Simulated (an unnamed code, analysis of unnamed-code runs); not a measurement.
Computed results, one entry a study.

**A hop of H in BaH2 (Pnma), charge +1**

The cell holds 47 atoms: 16 Ba and 31 H. Cell: a = 10.845 Å, b = 10.845 Å, c = 10.845 Å, α = 105.9°, β = 135.9°, γ = 90.4°. It derives from BaH2 (space group Pnma). Nearest the centre at fractional (0.687, 0.342, 0.655): H46 at 1.43 Å, Ba7 at 2.17 Å, Ba11 at 2.37 Å, H28 at 2.59 Å, H20 at 2.88 Å, Ba4 at 3.15 Å, H21 at 3.15 Å, H44 at 3.26 Å. The cell carries charge +1.

- method: plane-wave PAW DFT, LDA; relaxation of all atoms of a defect supercell at fixed charge in a uniform background (and 1 further level or step)
- program: unnamed code
- settings of one run: cutoff 420 eV, 1×1×1 k-mesh, hop length ideal 3.04333 Å
- cost: 4 runs, 7 min in all on 4 threads of Arm Neoverse V2, shared host (the runs of this entry)
- notes: The cell carries charge +1 in a uniform background. One k-point samples the zone, so gaps and level spacings can miss the band edges. Keep in mind: one k-point off the zone centre stands for the whole zone; periodic copies of the defect are only 8.1 Å apart; spin–orbit coupling, which can matter with heavy atoms, is left out.
- barrier forward: 0.14 eV
- barrier backward: 0.21 eV
- end less start: -0.07 eV
- hop length: 2.77 Å
- band iterations, as the log counts them: 7

The top of the band lies 0.14 eV above the start and 0.21 eV above the end. For hydrogen, zero-point energy and tunnelling change the rate much, so no rate follows from this barrier alone.

[Hosts, paths, dates, database ids (printed as entryN), source tags and the programs' standing remarks are cut or masked in the printed files.]
